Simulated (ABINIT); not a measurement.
Two runs on NaMgF3 (Pm-3m).

```
Na Mg F
1.0
     3.95084    0.00000    0.00000
     0.00000    3.95084    0.00000
     0.00000    0.00000    3.95084
Na Mg F
1 1 3
Direct
  0.00000 0.00000 0.00000
  0.50000 0.50000 0.50000
  0.50000 0.50000 0.00000
  0.50000 0.00000 0.50000
  0.00000 0.50000 0.50000
```

The cell and positions are those that the Materials Project relaxed with its own functionals (PBE, PBE+U or r2SCAN), kept fixed.

The first (ABINIT, G0W0 on LDA, norm-conserving files, 2×2×2 mesh, 45 bands, screening to 87.1 eV, Godby-Needs plasmon pole) moved the gap on the mesh from 5.65 eV to 10.37 eV.

What gap does the second give (ABINIT, self-consistent COHSEX on LDA, norm-conserving files, 2×2×2 mesh, 45 bands, screening to 87.1 eV, static, carried to self-consistency)?

12.72 eV, that is +2.35 eV from the first. The static self-energy lacks the factor Z, and iterating it weakens the screening, so it overshoots.

The 2×2×2 mesh is coarse for this cell, which bears on the long-range parts of exchange and screening.

This is the ideal cubic cell; many perovskites, halides above all, are cubic only on average, and local tilts or off-centring can widen the gap.

Wall times in the study that this comes from, which may hold more runs than are used here (ABINIT, LDA, NaMgF3, 5 atoms, cutoff 38 Ha), all on 4 MPI ranks of Intel Xeon 6975P-C (Granite Rapids), shared host:

| run | k-mesh | bands | screening cutoff | frequencies | runs | wall time |
| --- | --- | --- | --- | --- | --- | --- |
| SCF | 6×6×6 | – | – | – | 1 | 18 s |
| states at fixed density | 2×2×2 | 49 | – | – | 1 | 4.7 s |
| screening | 2×2×2 | 45 | 3.2 Ha | plasmon pole | 1 | 3.5 s |
| G0W0 self-energy | 2×2×2 | 45 | 3.2 Ha | plasmon pole | 1 | 3 s |
| self-consistent COHSEX self-energy, one cycle | 2×2×2 | 45 | 3.2 Ha | – | 9 | 9.6 to 10 s each |
| screening, one cycle | 2×2×2 | 45 | 3.2 Ha | – | 16 | 2.6 to 3.5 s each |

Each time is that of one step. Some steps read the files of earlier runs, which need not all be listed here.

[Paths, hosts, dates, memory and timing lines, banners, echoed tables and standing remarks are left out of the program output.]

[Logs are printed without paths, hosts, clocks, repeated set-up lines and the standing remarks that a program may print on its own settings, such as how far it seeks lower states.]

[Runs of the session that timed out or met a known fault of the program may be left out.]

[Hosts, paths, dates, database ids (printed as entryN), source tags and the programs' standing remarks are cut or masked in the printed files.]

[G0W0 gaps are taken among the corrected bands and points alone; a level outside them can change the order at an edge.]

[Where the unnamed code stands beside ABINIT at settings called matched, ABINIT's density can come from a denser mesh and the files from another edition; pairs whose starting gaps differed by over 0.03 eV were left out, so agreement reads better than it is.]
